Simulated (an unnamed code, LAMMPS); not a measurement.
## Na in place of Li at several sites of glassy 67SiO2-13Li2O-10Na2O-10SrO (mol %) (113 atoms)

Aim: make Na in place of Li at several sites of glassy 67SiO2-13Li2O-10Na2O-10SrO (mol %) (113 atoms), relax each, and compare their energies.

Main program and level: unnamed code; Kohn-Sham DFT, PBE, PAW (set soft_2), plane waves.

### 1. Starting point

The cell holds 113 atoms: 26 Si, 10 Li, 8 Na, 4 Sr and 65 O. Cell: a = 11.474 Å, b = 11.474 Å, c = 11.474 Å, α = 90.0°, β = 90.0°, γ = 90.0°. 113 atoms (26 Si, 10 Li, 8 Na, 4 Sr, 65 O) placed at random at 2.59 g/cm³, melted at 4000 K for 10 ps at fixed volume with the Morse and Coulomb pair potential with partial charges (Pedone, Malavasi, Menziani, Cormack and Segre, J. Phys. Chem. B 110, 11780 (2006)). Quenched from 4000 K to 300 K at 25 K/ps and fixed volume, held 10 ps at zero pressure.

Limits known from the start: The quench rate of 25 K/ps is many orders above laboratory rates, so the cell is likely richer in defects and strain than a real sample. The network of bonds at the start is that of the classical potential that made the cell, and needn't be the one that DFT or experiment would give. The Brillouin zone is sampled at Γ only, in a cell whose shortest periodic width is 11 Å.

### 2. Single point at the start

A single point comes first, to see the forces before anything moves.

input.yaml

```yaml
crystal:
  lattice:
    - [11.47424, 0.0, 0.0]
    - [0.0, 11.47424, 0.0]
    - [0.0, 0.0, 11.47424]
  atoms:
    - { symbol: Si, position: [0.207, 0.48364, 0.1234] }
    - { symbol: Si, position: [0.75251, 0.7774, 0.46974] }
    - { symbol: Si, position: [0.05329, 0.24248, 0.81756] }
    - { symbol: Si, position: [0.1718, 0.83606, 0.33171] }
    - { symbol: Si, position: [0.29516, 0.33169, 0.72052] }
    - { symbol: Si, position: [0.82319, 0.5283, 0.18689] }
    - { symbol: Si, position: [0.22508, 0.18086, 0.50032] }
    - { symbol: Si, position: [0.43228, 0.06717, 0.94825] }
    - { symbol: Si, position: [0.98233, 0.90604, 0.51739] }
    - { symbol: Si, position: [0.24722, 0.58884, 0.68634] }
    - { symbol: Si, position: [0.19126, 0.05078, 0.18219] }
    - { symbol: Si, position: [0.6831, 0.04202, 0.83556] }
    - { symbol: Si, position: [0.85196, 0.12415, 0.43143] }
    - { symbol: Si, position: [0.42941, 0.00976, 0.43644] }
    - { symbol: Si, position: [0.622, 0.15165, 0.58633] }
    - { symbol: Si, position: [0.9736, 0.43935, 0.99128] }
    - { symbol: Si, position: [0.19877, 0.4397, 0.39244] }
    - { symbol: Si, position: [0.55603, 0.38474, 0.7193] }
    - { symbol: Si, position: [0.7571, 0.93061, 0.253] }
    - { symbol: Si, position: [0.68503, 0.78825, 0.72964] }
    - { symbol: Si, position: [0.96992, 0.77242, 0.16076] }
    - { symbol: Si, position: [0.45393, 0.69067, 0.84394] }
    - { symbol: Si, position: [0.50933, 0.92132, 0.17732] }
    - { symbol: Si, position: [0.73271, 0.49346, 0.44791] }
    - { symbol: Si, position: [0.36088, 0.25974, 0.12342] }
    - { symbol: Si, position: [0.36576, 0.74766, 0.48492] }
    - { symbol: Li, position: [0.8788, 0.29524, 0.58246] }
    - { symbol: Li, position: [0.0038, 0.06765, 0.67669] }
    - { symbol: Li, position: [0.57351, 0.63804, 0.58198] }
    - { symbol: Li, position: [0.78075, 0.27619, 0.81807] }
    - { symbol: Li, position: [0.56962, 0.67586, 0.08775] }
    - { symbol: Li, position: [0.18203, 0.01019, 0.88909] }
    - { symbol: Li, position: [0.80022, 0.5227, 0.77421] }
    - { symbol: Li, position: [0.65066, 0.48741, 0.96166] }
    - { symbol: Li, position: [0.94642, 0.4083, 0.41536] }
    - { symbol: Li, position: [0.4748, 0.50141, 0.49512] }
    - { symbol: Na, position: [0.03134, 0.29938, 0.25158] }
    - { symbol: Na, position: [0.98544, 0.47633, 0.67366] }
    - { symbol: Na, position: [0.45207, 0.31513, 0.42088] }
    - { symbol: Na, position: [0.41697, 0.44428, 0.93423] }
    - { symbol: Na, position: [0.04983, 0.66752, 0.52537] }
    - { symbol: Na, position: [0.64447, 0.28724, 0.24678] }
    - { symbol: Na, position: [0.17739, 0.95523, 0.69297] }
    - { symbol: Na, position: [0.45344, 0.95433, 0.7122] }
    - { symbol: Sr, position: [0.96467, 0.72995, 0.82383] }
    - { symbol: Sr, position: [0.27402, 0.79518, 0.05784] }
    - { symbol: Sr, position: [0.95888, 0.06098, 0.02431] }
    - { symbol: Sr, position: [0.48089, 0.57447, 0.26342] }
    - { symbol: O, position: [0.41708, 0.19451, 0.0068] }
    - { symbol: O, position: [0.79614, 0.0533, 0.31189] }
    - { symbol: O, position: [0.88768, 0.4323, 0.10953] }
    - { symbol: O, position: [0.05989, 0.10479, 0.8276] }
    - { symbol: O, position: [0.53847, 0.50184, 0.65097] }
    - { symbol: O, position: [0.09165, 0.488, 0.46033] }
    - { symbol: O, position: [0.19092, 0.289, 0.41837] }
    - { symbol: O, position: [0.52955, 0.62047, 0.93304] }
    - { symbol: O, position: [0.91719, 0.50764, 0.89255] }
    - { symbol: O, position: [0.42642, 0.34337, 0.76517] }
    - { symbol: O, position: [0.55041, 0.74319, 0.74454] }
    - { symbol: O, position: [0.33815, 0.61582, 0.79877] }
    - { symbol: O, position: [0.61124, 0.442, 0.41051] }
    - { symbol: O, position: [0.52709, 0.07671, 0.52142] }
    - { symbol: O, position: [0.80243, 0.44612, 0.55505] }
    - { symbol: O, position: [0.65149, 0.93815, 0.1625] }
    - { symbol: O, position: [0.17618, 0.45876, 0.25656] }
    - { symbol: O, position: [0.87622, 0.87228, 0.19428] }
    - { symbol: O, position: [0.89265, 0.65263, 0.17642] }
    - { symbol: O, position: [0.77833, 0.10921, 0.90318] }
    - { symbol: O, position: [0.45503, 0.31, 0.20269] }
    - { symbol: O, position: [0.6905, 0.5513, 0.13926] }
    - { symbol: O, position: [0.18675, 0.99624, 0.0543] }
    - { symbol: O, position: [0.91461, 0.23844, 0.41728] }
    - { symbol: O, position: [0.26652, 0.35925, 0.0811] }
    - { symbol: O, position: [0.09042, 0.48808, 0.0445] }
    - { symbol: O, position: [0.91174, 0.02297, 0.49898] }
    - { symbol: O, position: [0.22631, 0.94983, 0.2727] }
    - { symbol: O, position: [0.44107, 0.97925, 0.06981] }
    - { symbol: O, position: [0.57974, 0.27989, 0.62319] }
    [... 29 atom lines left out ...]
    - { symbol: O, position: [0.28998, 0.5883, 0.10716] }
    - { symbol: O, position: [0.72853, 0.63716, 0.45919] }
    - { symbol: O, position: [0.71244, 0.90172, 0.80265] }
    - { symbol: O, position: [0.55831, 0.05063, 0.89124] }
    - { symbol: O, position: [0.00946, 0.78958, 0.03633] }
    - { symbol: O, position: [0.40048, 0.80624, 0.88542] }
kpoints:
  mp_grid: { grid: [1, 1, 1] }
hamiltonian:
  xc: pbe
scf:
  occupations: { method: fermi_dirac, width: 0.025 }
output:
  forces: true
```

Launch:

```bash
$ dft run input.yaml --threads 4 --pin off --max-ram 8192MiB --backend cpu --events-out ev --progress --plain --runs-dir out
```

Numbers of over 12 decimals in the logs are rounded to 6 here.

The program printed:

```text
[...]
Pseudopotentials: kind: paw
Pseudopotential: Si, paw, valence charge 4, recommended cutoff 420 eV (normal), Si.paw
Pseudopotential: Li, paw, valence charge 3, recommended cutoff 420 eV (normal), Li.paw
Pseudopotential: Na, paw, valence charge 9, recommended cutoff 420 eV (normal), Na.paw
Pseudopotential: Sr, paw, valence charge 10, recommended cutoff 420 eV (normal), Sr.paw
Pseudopotential: O, paw, valence charge 6, recommended cutoff 420 eV (normal), O.paw
[... 5 lines on functional and potentials left out ...]
Crystal: 113 atoms, lattice volume = 1510.678 Å³
Basis set: ecut = 420 eV, 29423 PW (Γ), exchange–correlation on 160×160×160 points (8 copies of the dense FFT grid, shifted against one another)
Bands: 431, of which v1, the nominal top of the filled ones, is band 318 counted from 1 (317 counted from 0)
Symmetry: 1 space group operations
Space group: P1 (ITA 1), of the structure as read, at distance tolerance 1.1e-4 Å
k-points: 1
[... 11 lines on functional and potentials left out ...]
Initial density: superposition of atomic densities (neutral atoms: chi_scale 0, normalization atom), corrected by the library's trained network
Initial wavefunctions: pseudopotential atomic-orbital guess
[...]
SCF iter   1: F=—  HF=-81649.212663 eV  |F-HF|=—  |Δ(HF+E_count)|=         —  Δρ=1.93e-3  dr2=7.82e-2  ethr=1.77e-3  ⟨swp⟩=6.0  Hψ=1997  notcnv=0  defer=102
preconditioner: auto → Resta (q_TF=auto, 2.362 Å⁻¹)  ε∞=2.9  [insulator: Δε(μ)=2.992 eV  Ē_g=16.815 eV  σ=0.025 eV  W_gap=1.00  n_scr=340 (ndim 8)  ℏωp=23.2 eV  f_vac=0.137  D(μ)=0.00/eV (n_scr^D=0)  ε∞_Penn≈2.9]
SCF iter   2: F=—  HF=-81649.214245 eV  |F-HF|=—  |Δ(HF+E_count)|=   1.58e-3  Δρ=1.03e-3  dr2=1.98e-2  ethr=1.23e-5  ⟨swp⟩=2.0  Hψ=693  notcnv=0  defer=109
SCF iter   3: F=—  HF=-81649.218788 eV  |F-HF|=—  |Δ(HF+E_count)|=   4.54e-3  Δρ=5.06e-4  dr2=5.55e-3  ethr=3.11e-6  ⟨swp⟩=2.0  Hψ=547  notcnv=0  defer=46
automatic band count: iteration 3 solves 368 bands in place of 431: the levels show a gap, and the empty bands left out lie too high to hold charge; the band table lists the bands solved (type scf.n_extra_bands for more)
SCF iter   4: F=—  HF=-81649.219038 eV  |F-HF|=—  |Δ(HF+E_count)|=   2.50e-4  Δρ=1.50e-4  dr2=4.59e-4  ethr=8.73e-7  ⟨swp⟩=2.0  Hψ=558  notcnv=0  defer=46
SCF iter   5: F=—  HF=-81649.219220 eV  |F-HF|=—  |Δ(HF+E_count)|=   1.81e-4  Δρ=9.78e-5  dr2=1.28e-4  ethr=7.22e-8  ⟨swp⟩=2.0  Hψ=620  notcnv=0  defer=46
SCF iter   6: F=—  HF=-81649.219273 eV  |F-HF|=—  |Δ(HF+E_count)|=   5.31e-5  Δρ=2.73e-5  dr2=1.18e-5  ethr=2.01e-8  ⟨swp⟩=2.0  Hψ=585  notcnv=0  defer=46
SCF iter   7: F=—  HF=-81649.219084 eV  |F-HF|=—  |Δ(HF+E_count)|=   1.89e-4  Δρ=1.29e-5  dr2=2.48e-6  ethr=1.85e-9  ⟨swp⟩=2.0  Hψ=686  notcnv=0  defer=46
SCF iter   8: F=—  HF=-81649.219085 eV  |F-HF|=—  |Δ(HF+E_count)|=   1.86e-6  Δρ=6.33e-6  dr2=5.70e-7  ethr=3.90e-10  ⟨swp⟩=2.0  Hψ=618  notcnv=0  defer=46
SCF iter   9: F=-81649.219086 eV  HF=-81649.219086 eV  |F-HF|=3.13e-8  |Δ(HF+E_count)|=   2.80e-7  Δρ=2.38e-6  dr2=8.73e-8  ethr=1.57e-11  ⟨swp⟩=3.0  Hψ=1266  notcnv=0
SCF 1 converged in 9 iterations: F = -81649.219086 eV  dr2 = 8.73e-8
[...]
SCF converged after 9 iterations
Free energy (F): -81649.219086 eV
Harris-Foulkes:  -81649.219086 eV  (|F-HF|=3.13e-8)
Internal energy: -81649.219086 eV  (E = F + TS)
E sigma→0 (E₀):  -81649.219086 eV
Fermi energy:    5.515531 eV
--- Per-component energies (eV) ---
[...]
Σ components = -81649.219086   (vs F -81649.219086, Δ=0.00e0)
--- Forces (eV/Å), atoms counted from 1 ---
  atom   1  Si     0.39121242    -1.86251497    -0.44163568
  atom   2  Si     0.75210787    -2.03803000     0.69264940
  atom   3  Si     2.39662492     1.62190147     0.90453420
  atom   4  Si    -0.17557029     2.44290598     0.66331967
[...]
atom 113  O     -2.03977429     2.88957693     1.61026580
  max |Σ_I F_I| component: 1.18e-4 eV/Å
```

The job ended after 22 s (4 threads of Intel Xeon at 2.70GHz, shared host; peak memory 2.1 GiB; 77 s of CPU time).

Reading the cycles: dr2 is the Hartree energy of the density residual (eV), the measure of convergence; HF is the Harris–Foulkes estimate of the energy, which meets the free energy F at convergence.

The r.m.s. force at the start is 1.4 eV/Å.

### 3. Relaxation

The atoms are relaxed in the fixed cell, aiming at the force tolerance of the input.

input.yaml

```yaml
crystal:
  lattice:
    - [11.47424, 0.0, 0.0]
    - [0.0, 11.47424, 0.0]
    - [0.0, 0.0, 11.47424]
  atoms:
    [... the 113 atom lines of step 2 ...]
kpoints:
  mp_grid: { grid: [1, 1, 1] }
hamiltonian:
  xc: pbe
scf:
  occupations: { method: fermi_dirac, width: 0.025 }
output:
  forces: true
relax:
  f_tol: 0.05
  max_steps: 120
```

The program printed:

```text
[...]
Crystal: 113 atoms, lattice volume = 1510.678 Å³
Basis set: ecut = 420 eV, 29423 PW (Γ), exchange–correlation on 160×160×160 points (8 copies of the dense FFT grid, shifted against one another)
Bands: 431, of which v1, the nominal top of the filled ones, is band 318 counted from 1 (317 counted from 0)
Symmetry: 1 space group operations
[...]
k-points: 1
[...]
SCF iter   1: F=—  HF=-81649.212663 eV  |F-HF|=—  |Δ(HF+E_count)|=         —  Δρ=1.93e-3  dr2=7.82e-2  ethr=1.77e-3  ⟨swp⟩=6.0  Hψ=1997  notcnv=0  defer=102
[...]
SCF iter   5: F=—  HF=-81649.219056 eV  |F-HF|=—  |Δ(HF+E_count)|=   2.13e-4  Δρ=9.86e-5  dr2=1.30e-4  ethr=7.25e-8  ⟨swp⟩=2.0  Hψ=729  notcnv=0  defer=109
SCF iter   6: F=-81649.219081 eV  HF=-81649.219075 eV  |F-HF|=5.63e-6  |Δ(HF+E_count)|=   1.90e-5  Δρ=2.75e-5  dr2=1.19e-5  ethr=9.83e-9  ⟨swp⟩=2.0  Hψ=1338  notcnv=0
SCF 1 converged in 6 iterations: F = -81649.219081 eV  dr2 = 1.19e-5
[...]
relax step   1: F+E_penalty+E_count = -81649.21908087 eV  Δ(F+E_penalty+E_count) = +0.000e0 eV  max|allowed force component| = 5.030e0 eV/Å  Δτ_max = 0.0000 Å  (6 SCF iters, dr2 threshold 6.25e-5 eV, accepted)
[...]
relax step   2: F+E_penalty+E_count = -81655.43022978 eV  Δ(F+E_penalty+E_count) = -6.211e0 eV  max|allowed force component| = 2.465e0 eV/Å  Δτ_max = 0.1978 Å  (6 SCF iters, dr2 threshold 1.00e-4 eV, accepted)
[...]
relax step   3: F+E_penalty+E_count = -81658.77860799 eV  Δ(F+E_penalty+E_count) = -3.348e0 eV  max|allowed force component| = 9.314e-1 eV/Å  Δτ_max = 0.1989 Å  (6 SCF iters, dr2 threshold 1.00e-4 eV, accepted)
relax step   4: F+E_penalty+E_count = -81659.61973162 eV  Δ(F+E_penalty+E_count) = -8.411e-1 eV  max|allowed force component| = 6.139e-1 eV/Å  Δτ_max = 0.1900 Å  (6 SCF iters, dr2 threshold 1.00e-4 eV, accepted)
relax step   5: F+E_penalty+E_count = -81660.03327325 eV  Δ(F+E_penalty+E_count) = -4.135e-1 eV  max|allowed force component| = 3.811e-1 eV/Å  Δτ_max = 0.1934 Å  (6 SCF iters, dr2 threshold 5.38e-5 eV, accepted)
relax step   6: F+E_penalty+E_count = -81660.30274317 eV  Δ(F+E_penalty+E_count) = -2.695e-1 eV  max|allowed force component| = 4.124e-1 eV/Å  Δτ_max = 0.2000 Å  (6 SCF iters, dr2 threshold 5.60e-5 eV, accepted)
relax step   7: F+E_penalty+E_count = -81660.41567376 eV  Δ(F+E_penalty+E_count) = -1.129e-1 eV  max|allowed force component| = 2.280e-1 eV/Å  Δτ_max = 0.1868 Å  (6 SCF iters, dr2 threshold 6.55e-5 eV, accepted)
relax step   8: F+E_penalty+E_count = -81660.47330605 eV  Δ(F+E_penalty+E_count) = -5.763e-2 eV  max|allowed force component| = 1.885e-1 eV/Å  Δτ_max = 0.1022 Å  (6 SCF iters, dr2 threshold 1.59e-5 eV, accepted)
relax step   9: F+E_penalty+E_count = -81660.54439035 eV  Δ(F+E_penalty+E_count) = -7.108e-2 eV  max|allowed force component| = 2.027e-1 eV/Å  Δτ_max = 0.1575 Å  (7 SCF iters, dr2 threshold 1.09e-5 eV, accepted)
relax step  10: F+E_penalty+E_count = -81660.63331653 eV  Δ(F+E_penalty+E_count) = -8.893e-2 eV  max|allowed force component| = 2.278e-1 eV/Å  Δτ_max = 0.1975 Å  (6 SCF iters, dr2 threshold 2.81e-5 eV, accepted)
relax step  11: F+E_penalty+E_count = -81660.70797824 eV  Δ(F+E_penalty+E_count) = -7.466e-2 eV  max|allowed force component| = 2.692e-1 eV/Å  Δτ_max = 0.1960 Å  (6 SCF iters, dr2 threshold 5.19e-5 eV, accepted)
relax step  12: F+E_penalty+E_count = -81660.77246079 eV  Δ(F+E_penalty+E_count) = -6.448e-2 eV  max|allowed force component| = 2.680e-1 eV/Å  Δτ_max = 0.1808 Å  (6 SCF iters, dr2 threshold 7.25e-5 eV, accepted)
relax step  13: F+E_penalty+E_count = -81660.85350869 eV  Δ(F+E_penalty+E_count) = -8.105e-2 eV  max|allowed force component| = 2.072e-1 eV/Å  Δτ_max = 0.1983 Å  (6 SCF iters, dr2 threshold 7.12e-5 eV, accepted)
relax step  14: F+E_penalty+E_count = -81660.90125448 eV  Δ(F+E_penalty+E_count) = -4.775e-2 eV  max|allowed force component| = 1.837e-1 eV/Å  Δτ_max = 0.1949 Å  (6 SCF iters, dr2 threshold 2.57e-5 eV, accepted)
relax step  15: F+E_penalty+E_count = -81660.93035172 eV  Δ(F+E_penalty+E_count) = -2.910e-2 eV  max|allowed force component| = 1.752e-1 eV/Å  Δτ_max = 0.0982 Å  (6 SCF iters, dr2 threshold 2.02e-5 eV, accepted)
relax step  16: F+E_penalty+E_count = -81660.95369051 eV  Δ(F+E_penalty+E_count) = -2.334e-2 eV  max|allowed force component| = 1.630e-1 eV/Å  Δτ_max = 0.0570 Å  (6 SCF iters, dr2 threshold 2.41e-5 eV, accepted)
relax step  17: F+E_penalty+E_count = -81660.95707331 eV  Δ(F+E_penalty+E_count) = -3.383e-3 eV  max|allowed force component| = 2.507e-1 eV/Å  Δτ_max = 0.2000 Å  (7 SCF iters, dr2 threshold 2.30e-5 eV, accepted)
relax step  18: F+E_penalty+E_count = -81661.00246274 eV  Δ(F+E_penalty+E_count) = -4.539e-2 eV  max|allowed force component| = 1.286e-1 eV/Å  Δτ_max = 0.0799 Å  (6 SCF iters, dr2 threshold 5.44e-5 eV, accepted)
relax step  19: F+E_penalty+E_count = -81661.00585717 eV  Δ(F+E_penalty+E_count) = -3.394e-3 eV  max|allowed force component| = 2.771e-1 eV/Å  Δτ_max = 0.2000 Å  (8 SCF iters, dr2 threshold 4.36e-6 eV, accepted)
relax step  20: F+E_penalty+E_count = -81661.01126548 eV  Δ(F+E_penalty+E_count) = -5.408e-3 eV  max|allowed force component| = 1.957e-1 eV/Å  Δτ_max = 0.1329 Å  (7 SCF iters, dr2 threshold 2.02e-5 eV, accepted)
relax step  21: F+E_penalty+E_count = -81661.01576137 eV  Δ(F+E_penalty+E_count) = -4.496e-3 eV  max|allowed force component| = 1.397e-1 eV/Å  Δτ_max = 0.1953 Å  (7 SCF iters, dr2 threshold 1.91e-5 eV, accepted)
relax step  22: F+E_penalty+E_count = -81661.03071812 eV  Δ(F+E_penalty+E_count) = -1.496e-2 eV  max|allowed force component| = 2.829e-1 eV/Å  Δτ_max = 0.2000 Å  (7 SCF iters, dr2 threshold 9.73e-6 eV, accepted)
relax step  23: F+E_penalty+E_count = -81660.97746647 eV  Δ(F+E_penalty+E_count) = +5.325e-2 eV  max|allowed force component| = 3.780e-1 eV/Å  Δτ_max = 0.2000 Å  (6 SCF iters, dr2 threshold 4.08e-5 eV, rejected (line search))
relax step  24: F+E_penalty+E_count = -81661.06652130 eV  Δ(F+E_penalty+E_count) = -3.580e-2 eV  max|allowed force component| = 6.702e-2 eV/Å  Δτ_max = 0.1000 Å  (9 SCF iters, accepted)
relax step  25: F+E_penalty+E_count = -81661.07428617 eV  Δ(F+E_penalty+E_count) = -7.765e-3 eV  max|allowed force component| = 5.616e-2 eV/Å  Δτ_max = 0.1000 Å  (8 SCF iters, accepted)
relax step  26: F+E_penalty+E_count = -81661.08497521 eV  Δ(F+E_penalty+E_count) = -1.069e-2 eV  max|allowed force component| = 7.598e-2 eV/Å  Δτ_max = 0.1500 Å  (8 SCF iters, accepted)
relax step  27: F+E_penalty+E_count = -81661.10394836 eV  Δ(F+E_penalty+E_count) = -1.897e-2 eV  max|allowed force component| = 1.699e-1 eV/Å  Δτ_max = 0.1976 Å  (7 SCF iters, dr2 threshold 4.05e-6 eV, accepted)
relax step  28: F+E_penalty+E_count = -81661.13576481 eV  Δ(F+E_penalty+E_count) = -3.182e-2 eV  max|allowed force component| = 2.285e-1 eV/Å  Δτ_max = 0.1947 Å  (6 SCF iters, dr2 threshold 2.89e-5 eV, accepted)
relax step  29: F+E_penalty+E_count = -81661.17872461 eV  Δ(F+E_penalty+E_count) = -4.296e-2 eV  max|allowed force component| = 1.878e-1 eV/Å  Δτ_max = 0.1935 Å  (6 SCF iters, dr2 threshold 5.22e-5 eV, accepted)
relax step  30: F+E_penalty+E_count = -81661.22548616 eV  Δ(F+E_penalty+E_count) = -4.676e-2 eV  max|allowed force component| = 2.468e-1 eV/Å  Δτ_max = 0.1953 Å  (6 SCF iters, dr2 threshold 2.38e-5 eV, accepted)
relax step  31: F+E_penalty+E_count = -81661.26021095 eV  Δ(F+E_penalty+E_count) = -3.472e-2 eV  max|allowed force component| = 1.949e-1 eV/Å  Δτ_max = 0.1957 Å  (6 SCF iters, dr2 threshold 4.11e-5 eV, accepted)
relax step  32: F+E_penalty+E_count = -81661.20184636 eV  Δ(F+E_penalty+E_count) = +5.836e-2 eV  max|allowed force component| = 3.232e-1 eV/Å  Δτ_max = 0.2000 Å  (7 SCF iters, dr2 threshold 2.37e-5 eV, rejected (line search))
relax step  33: F+E_penalty+E_count = -81661.27703225 eV  Δ(F+E_penalty+E_count) = -1.682e-2 eV  max|allowed force component| = 1.116e-1 eV/Å  Δτ_max = 0.0965 Å  (9 SCF iters, accepted)
relax step  34: F+E_penalty+E_count = -81661.27645657 eV  Δ(F+E_penalty+E_count) = +5.757e-4 eV  max|allowed force component| = 9.009e-2 eV/Å  Δτ_max = 0.0472 Å  (6 SCF iters, dr2 threshold 4.08e-6 eV, rejected (line search))
relax step  35: F+E_penalty+E_count = -81661.28201914 eV  Δ(F+E_penalty+E_count) = -4.987e-3 eV  max|allowed force component| = 9.037e-2 eV/Å  Δτ_max = 0.0236 Å  (8 SCF iters, accepted)
relax step  36: F+E_penalty+E_count = -81661.28504677 eV  Δ(F+E_penalty+E_count) = -3.028e-3 eV  max|allowed force component| = 5.719e-2 eV/Å  Δτ_max = 0.0471 Å  (6 SCF iters, dr2 threshold 2.68e-6 eV, accepted)
relax step  37: F+E_penalty+E_count = -81661.28186875 eV  Δ(F+E_penalty+E_count) = +3.178e-3 eV  max|allowed force component| = 1.760e-1 eV/Å  Δτ_max = 0.0662 Å  (9 SCF iters, rejected (line search))
[...]
relax step  38: F+E_penalty+E_count = -81661.28942128 eV  Δ(F+E_penalty+E_count) = -4.375e-3 eV  max|allowed force component| = 3.829e-2 eV/Å  Δτ_max = 0.0319 Å  (8 SCF iters, accepted)
SCF converged after 8 iterations
Free energy (F): -81661.289421 eV
[...]
Internal energy: -81661.289421 eV  (E = F + TS)
E sigma→0 (E₀):  -81661.289421 eV
Fermi energy:    5.427932 eV
[...]
Σ components = -81661.289421   (vs F -81661.289421, Δ=0.00e0)
--- Forces (eV/Å), atoms counted from 1 ---
  atom   1  Si    -0.00148822     0.00448141     0.00463543
  atom   2  Si     0.00164160    -0.00527787    -0.00941988
  atom   3  Si    -0.00569549     0.00520671     0.01276345
  atom   4  Si     0.00799782    -0.02079428     0.01875019
[...]
atom 113  O      0.00901907    -0.00381879    -0.00644700
  max |Σ_I F_I| component: 6.78e-5 eV/Å
--- Relaxed structure (38 steps of the walk, 34 accepted, 0 SCFs on fresh bases) ---
  F+E_penalty+E_count = -81661.28942128 eV   max|allowed force component| = 3.829e-2 eV/Å
  atoms:
    - { symbol: Si, position: [0.209716, 0.470380, 0.115132] }
    - { symbol: Si, position: [0.758402, 0.767703, 0.483983] }
    - { symbol: Si, position: [0.055488, 0.260985, 0.817230] }
    - { symbol: Si, position: [0.155153, 0.850381, 0.334847] }
[...]
- { symbol: O, position: [0.409422, 0.809066, 0.901848] }
```

Run time: 9.6 min. Hardware: 4 threads; peak memory 2.1 GiB; 33 min of CPU time.

The relaxation converged after 38 steps, 12.1 eV below its start, with a largest force component of 0.038 eV/Å.

(Continued in part 2 of 3.)

[Logs are printed without paths, hosts, clocks, repeated set-up lines and the standing remarks that a program may print on its own settings, such as how far it seeks lower states.]

[Hosts, paths, dates, database ids (printed as entryN), source tags and the programs' standing remarks are cut or masked in the printed files.]
